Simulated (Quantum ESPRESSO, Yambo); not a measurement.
SiC (P6_3mc), treated twice.

```xyz
4
Lattice="3.0735 0.0000 0.0000 -1.5368 2.6617 0.0000 0.0000 0.0000 5.0452" Properties=species:S:1:pos:R:3 pbc="T T T"
Si    0.0000    1.7745    2.5206
Si    1.5368    0.8872    5.0432
C     0.0000    1.7745    4.4166
C     1.5368    0.8872    1.8940
```

The cell and positions are those that the Materials Project relaxed with its own functionals (PBE, PBE+U or r2SCAN), kept fixed.

The first (Yambo, G0W0 on PBE, norm-conserving files, 3×3×4 mesh, 206 bands, screening to 231.3 eV, Godby-Needs plasmon pole) moved the gap on the mesh from 2.28 eV to 3.01 eV.

Question: What gap does the second give (Yambo, one-shot COHSEX on PBE, norm-conserving files, 3×3×4 mesh, 206 bands, screening to 231.3 eV, static)?

4.27 eV, that is +1.27 eV from the first. The static limit lacks the factor Z and usually overshoots.

In the one-shot COHSEX run levels were corrected at 3 k points alone, so a gap called «on the mesh» is the least over those, and an edge elsewhere would be missed.

The 3×3×4 mesh is coarse for this cell, which bears on the long-range parts of exchange and screening.

Measured cost of this study's runs, whether or not they are used above (PBE, SiC, 4 atoms, cutoff 74 Ry), all on 4 MPI ranks of Arm Neoverse V1, shared host:

| program | run | k-mesh | bands | wall time |
| --- | --- | --- | --- | --- |
| Quantum ESPRESSO's pw.x | SCF | 6×6×4 | – | 5.1 s |
| Quantum ESPRESSO's pw.x | states at fixed density | 3×3×4 | 495 | 82 s |

Each time is that of one step. Some steps read the files of earlier runs, which need not all be listed here.

[Paths, hosts, dates, memory and timing lines, banners, echoed tables and standing remarks are left out of the program output.]

[Logs are printed without paths, hosts, clocks, repeated set-up lines and the standing remarks that a program may print on its own settings, such as how far it seeks lower states.]

[Runs of the session that timed out or met a known fault of the program may be left out.]

[Hosts, paths, dates, database ids (printed as entryN), source tags and the programs' standing remarks are cut or masked in the printed files.]

[This study's Quantum ESPRESSO runs used version 7.5.]
